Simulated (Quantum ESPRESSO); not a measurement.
# BaCoS2: spin-resolved density of states

Aim: the densities of states of BaCoS2 in the lowest state of several starts.

Main program and level: Quantum ESPRESSO 7.5; PBEsol with U = 3.5 eV on Co d (ortho-atomic projectors); plane waves with GBRV 1.5 PBEsol potentials, no spin-orbit coupling.

## (1) Starting point

It takes space group Cmme (No. 67, orthorhombic). Conventional cell: a = 6.441 Å, b = 6.493 Å, c = 8.941 Å, α = 90.00°, β = 90.00°, γ = 90.00°. Nearest to Ba lie 9 S at 3.12 to 3.54 Å and 1 Co at 3.53 Å. Nearest to Co lie 5 S at 2.29 to 2.43 Å. Nearest to S lie 1 Co at 2.29 Å and 5 Ba at 3.12 to 3.27 Å. S has 4 Co at 2.43 Å and 4 Ba at 3.54 Å nearest. Farther neighbours and most contacts between anions are not listed.

The cell comes from the Crystallography Open Database.

## (2) Ground-state run

This state came out lowest in a comparison of starts that is told elsewhere.

File pw.in:

```
&CONTROL
  calculation = 'scf'
  prefix = 'pwscf'
  outdir = './tmp'
  pseudo_dir = './pseudo'
  disk_io = 'low'
/
&SYSTEM
  ibrav = 0
  celldm(1) = 8
  nat = 8
  ntyp = 4
  ecutwfc = 40
  ecutrho = 280
  nbnd = 55
  occupations = 'smearing'
  smearing = 'fd'
  degauss = 0.00367493
  nspin = 2
  starting_magnetization(1) = 0
  starting_magnetization(2) = 0.1765
  starting_magnetization(3) = -0.1765
  starting_magnetization(4) = 0
/
&ELECTRONS
  conv_thr = 1.6d-08
  electron_maxstep = 150
  mixing_beta = 0.3
/
ATOMIC_SPECIES
Ba    137.3270 ba_pbesol_v1.uspp.F.UPF
Co1    58.9332 co_pbesol_v1.2.uspp.F.UPF
Co2    58.9332 co_pbesol_v1.2.uspp.F.UPF
S      32.0600 s_pbesol_v1.4.uspp.F.UPF
CELL_PARAMETERS alat
   0.7607683054095   -0.7668272397966    0.0000000000000
   0.7607683054095    0.7668272397966    0.0000000000000
   0.0000000000000    0.0000000000000    2.1119106737286
ATOMIC_POSITIONS crystal
Ba      0.7500000000    0.2500000000    0.1981000000
Ba      0.2500000000    0.7500000000    0.8019000000
Co1     0.7500000000    0.2500000000    0.5932000000
Co2     0.2500000000    0.7500000000    0.4068000000
S       0.7500000000    0.2500000000    0.8496000000
S       0.2500000000    0.7500000000    0.1504000000
S       0.7500000000    0.7500000000    0.5000000000
S       0.2500000000    0.2500000000    0.5000000000
K_POINTS automatic
4 4 2 0 0 0
HUBBARD {ortho-atomic}
U Co1-3d 3.5000
U Co2-3d 3.5000
```

Command:

```console
OMP_NUM_THREADS=1 mpirun -n 4 pw.x -nk 4 -in pw.in > pw.out
```

Log:

```text
Program PWSCF v.7.5 starts

     Message from routine setup:
     using ibrav=0 with symmetry is DISCOURAGED, use correct ibrav instead

     K-points division:     npool     =       4
     Subspace diagonalization in iterative solution of the eigenvalue problem:

     bravais-lattice index     =            0
     lattice parameter (alat)  =       8.0000  a.u.
     unit-cell volume          =    1261.6109 (a.u.)^3
     number of atoms/cell      =            8
     number of atomic types    =            4
     number of electrons       =        78.00
     number of Kohn-Sham states=           55
     kinetic-energy cutoff     =      40.0000  Ry
     charge density cutoff     =     280.0000  Ry
     scf convergence threshold =      1.6E-08
     mixing beta               =       0.3000
     number of iterations used =            8  plain     mixing
     Exchange-correlation= SLA  PW   PSX  PSC
                           (   1   4  10   8   0   0   0)
     Hubbard projectors: ortho-atomic
     Hubbard parameters of DFT+U (Dudarev formulation) in eV:
     U(Co1-3d) =  3.5000
     U(Co2-3d) =  3.5000

     Internal variables: lda_plus_u =T, lda_plus_u_kind = 0

     Internal variables: orbital_resolved =F, hub_pot_fix =F, apply_U = F

     celldm(1)=   8.000000  celldm(2)=   0.000000  celldm(3)=   0.000000
     celldm(4)=   0.000000  celldm(5)=   0.000000  celldm(6)=   0.000000

     crystal axes: (cart. coord. in units of alat)
               a(1) = (   0.760768  -0.766827   0.000000 )
               a(2) = (   0.760768   0.766827   0.000000 )
               a(3) = (   0.000000   0.000000   2.111911 )

     reciprocal axes: (cart. coord. in units 2 pi/alat)
               b(1) = (  0.657230 -0.652037  0.000000 )
               b(2) = (  0.657230  0.652037 -0.000000 )
               b(3) = ( -0.000000  0.000000  0.473505 )

     PseudoPot. # 1 for Ba read from file:
     ba_pbesol_v1.uspp.F.UPF
     Pseudo is Ultrasoft + core correction, Zval = 10.0

     PseudoPot. # 2 for Co read from file:
     co_pbesol_v1.2.uspp.F.UPF
     Pseudo is Ultrasoft + core correction, Zval = 17.0

     PseudoPot. # 3 for Co read from file:
     co_pbesol_v1.2.uspp.F.UPF
     Pseudo is Ultrasoft + core correction, Zval = 17.0

     PseudoPot. # 4 for S  read from file:
     s_pbesol_v1.4.uspp.F.UPF
     Pseudo is Ultrasoft + core correction, Zval =  6.0

     atomic species   valence    mass     pseudopotential
     Ba               10.00   137.32700     Ba( 1.00)
     Co1              17.00    58.93320     Co( 1.00)
     Co2              17.00    58.93320     Co( 1.00)
     S                 6.00    32.06000     S ( 1.00)

     Starting magnetic structure
     atomic species   magnetization
     Ba              0.000
     Co1             0.176
     Co2            -0.176
     S               0.000

      4 Sym. Ops. (no inversion) found ( 2 have fractional translation)

   Cartesian axes

     site n.     atom                  positions (alat units)
         1        Ba     tau(   1) = (   0.7607683  -0.3834136   0.4183695  )
         2        Ba     tau(   2) = (   0.7607683   0.3834136   1.6935412  )
         3        Co1    tau(   3) = (   0.7607683  -0.3834136   1.2527854  )
         4        Co2    tau(   4) = (   0.7607683   0.3834136   0.8591253  )
         5        S      tau(   5) = (   0.7607683  -0.3834136   1.7942793  )
         6        S      tau(   6) = (   0.7607683   0.3834136   0.3176314  )
         7        S      tau(   7) = (   1.1411525  -0.0000000   1.0559553  )
         8        S      tau(   8) = (   0.3803842   0.0000000   1.0559553  )

     number of k points=    14  Fermi-Dirac smearing, width (Ry)=  0.0037
                       cart. coord. in units 2pi/alat
        k(    1) = (   0.0000000   0.0000000   0.0000000), wk =   0.0312500
        k(    2) = (   0.0000000   0.0000000  -0.2367524), wk =   0.0312500
        k(    3) = (   0.1643076   0.1630093   0.0000000), wk =   0.1250000
        k(    4) = (   0.1643076   0.1630093  -0.2367524), wk =   0.1250000
        k(    5) = (  -0.3286152  -0.3260187   0.0000000), wk =   0.0625000
        [... 9 further k-points ...]

     Dense  grid:    99833 G-vectors     FFT dimensions: (  48,  48,  90)

     Smooth grid:    43153 G-vectors     FFT dimensions: (  36,  36,  72)

     Check: negative core charge=   -0.000011
     Generating pointlists ...
     new r_m :   0.3036 (alat units)  2.4288 (a.u.) for type    1
     new r_m :   0.2234 (alat units)  1.7869 (a.u.) for type    2
     new r_m :   0.2234 (alat units)  1.7869 (a.u.) for type    3
     new r_m :   0.2234 (alat units)  1.7869 (a.u.) for type    4

     Initial potential from superposition of free atoms

     starting charge      75.9722, renormalised to      78.0000

     negative rho (up, down):  9.954E-02 9.954E-02

     STARTING HUBBARD OCCUPATIONS:

     =================== HUBBARD OCCUPATIONS ===================
     ------------------------ ATOM    3 ------------------------
     Tr[ns(  3)] (up, down, total) =   5.00000  2.00000  7.00000
     Atomic magnetic moment for atom   3 =   3.00000
     [... lines left out ...]
     ------------------------ ATOM    4 ------------------------
     Tr[ns(  4)] (up, down, total) =   2.00000  5.00000  7.00000
     Atomic magnetic moment for atom   4 =  -3.00000
     [... lines left out ...]
     Number of occupied Hubbard levels =   14.0000

     Atomic wfc used for Hubbard projectors are orthogonalized

     Starting wfcs are   68 randomized atomic wfcs

     Self-consistent Calculation

     iteration #  1     ecut=    40.00 Ry     beta= 0.30
     Davidson diagonalization with overlap
     ethr =  1.00E-02,  avg # of iterations =  4.3

     =================== HUBBARD OCCUPATIONS ===================
     ------------------------ ATOM    3 ------------------------
     Tr[ns(  3)] (up, down, total) =   4.70735  1.26342  5.97077
     Atomic magnetic moment for atom   3 =   3.44393
     [... lines left out ...]
     ------------------------ ATOM    4 ------------------------
     Tr[ns(  4)] (up, down, total) =   1.25825  4.70732  5.96557
     Atomic magnetic moment for atom   4 =  -3.44907
     [... lines left out ...]
     Number of occupied Hubbard levels =   11.9363

     negative rho (up, down):  9.547E-02 9.547E-02

     total energy              =    -831.13597833 Ry
     estimated scf accuracy    <       6.75548155 Ry

     total magnetization       =    -0.01 Bohr mag/cell
     absolute magnetization    =     7.39 Bohr mag/cell

     iteration #  2     ecut=    40.00 Ry     beta= 0.30
     Davidson diagonalization with overlap
     ethr =  8.66E-03,  avg # of iterations =  3.2

     negative rho (up, down):  9.461E-02 9.461E-02

     total energy              =    -831.80123044 Ry
     estimated scf accuracy    <      13.84735785 Ry

     total magnetization       =     0.01 Bohr mag/cell
     absolute magnetization    =     1.35 Bohr mag/cell

     [... further iterations left out ...]

     iteration # 32     ecut=    40.00 Ry     beta= 0.30
     Davidson diagonalization with overlap
     ethr =  1.17E-10,  avg # of iterations =  4.0

     negative rho (up, down):  8.916E-02 8.916E-02

     total energy              =    -833.33644288 Ry
     estimated scf accuracy    <       0.00000004 Ry

     total magnetization       =     0.00 Bohr mag/cell
     absolute magnetization    =     5.52 Bohr mag/cell

     iteration # 33     ecut=    40.00 Ry     beta= 0.30
     Davidson diagonalization with overlap
     ethr =  4.92E-11,  avg # of iterations =  2.0

     negative rho (up, down):  8.916E-02 8.916E-02

     Magnetic moment per site  (integrated on atomic sphere of radius R)
     atom   1 (R=0.304)  charge=  7.3893  magn=  0.0027
     atom   2 (R=0.304)  charge=  7.3893  magn= -0.0026
     atom   3 (R=0.223)  charge= 14.9518  magn=  2.4208
     atom   4 (R=0.223)  charge= 14.9520  magn= -2.4203
     atom   5 (R=0.223)  charge=  3.7783  magn=  0.0532
     atom   6 (R=0.223)  charge=  3.7783  magn= -0.0532
     atom   7 (R=0.223)  charge=  3.7889  magn=  0.0001
     atom   8 (R=0.223)  charge=  3.7889  magn=  0.0001

     End of self-consistent calculation

     =================== HUBBARD OCCUPATIONS ===================
     ------------------------ ATOM    3 ------------------------
     Tr[ns(  3)] (up, down, total) =   4.92765  2.44252  7.37017
     Atomic magnetic moment for atom   3 =   2.48513
     [... lines left out ...]
     ------------------------ ATOM    4 ------------------------
     Tr[ns(  4)] (up, down, total) =   2.44303  4.92759  7.37061
     Atomic magnetic moment for atom   4 =  -2.48456
     [... lines left out ...]
     Number of occupied Hubbard levels =   14.7408

     [... lines left out ...]
     the Fermi energy is     9.1123 ev

!    total energy              =    -833.33644292 Ry
     estimated scf accuracy    <       0.00000001 Ry
     smearing contrib. (-TS)   =      -0.00150644 Ry
     internal energy E=F+TS    =    -833.33493649 Ry

     The total energy is F=E-TS. E is the sum of the following terms:
     one-electron contribution =    -690.01029805 Ry
     hartree contribution      =     375.66692679 Ry
     xc contribution           =    -153.54543771 Ry
     ewald contribution        =    -365.59050443 Ry
     Hubbard energy            =       0.14437692 Ry

     total magnetization       =     0.00 Bohr mag/cell
     absolute magnetization    =     5.52 Bohr mag/cell

     convergence has been achieved in  33 iterations

=------------------------------------------------------------------------------=
   JOB DONE.
=------------------------------------------------------------------------------=
```

Wall time 3 min (4 MPI ranks of Arm Neoverse V1, shared host); peak memory 1.2 GiB; 12 min of CPU time.

Spin moment in the atom's sphere by atom:

| atom | spin moment in the atom's sphere (μB) |
| --- | --- |
| Ba1 | 0.00 |
| Ba2 | 0.00 |
| Co3 | 2.42 |
| Co4 | -2.42 |
| S5 | 0.05 |
| S6 | -0.05 |
| S7 | 0.00 |
| S8 | 0.00 |

Read from the output:

- smearing term TS: 0.02050 eV
- magnetization: 0 μB
- absolute magnetization: 5.519 μB
- final state: antiferromagnetic

(Part 1 of 2 ends here.)

[Logs and program files are shortened in this print: banners, set-up blocks, solver, clock and traceback lines can be left out without a mark of their own.]

[Logs are printed without paths, hosts, clocks, repeated set-up lines and the standing remarks that a program may print on its own settings, such as how far it seeks lower states.]

[Hosts, paths, dates, database ids (printed as entryN), source tags and the programs' standing remarks are cut or masked in the printed files.]

[Where a cell is said to come from a database of computed structures, the database is the Materials Project.]
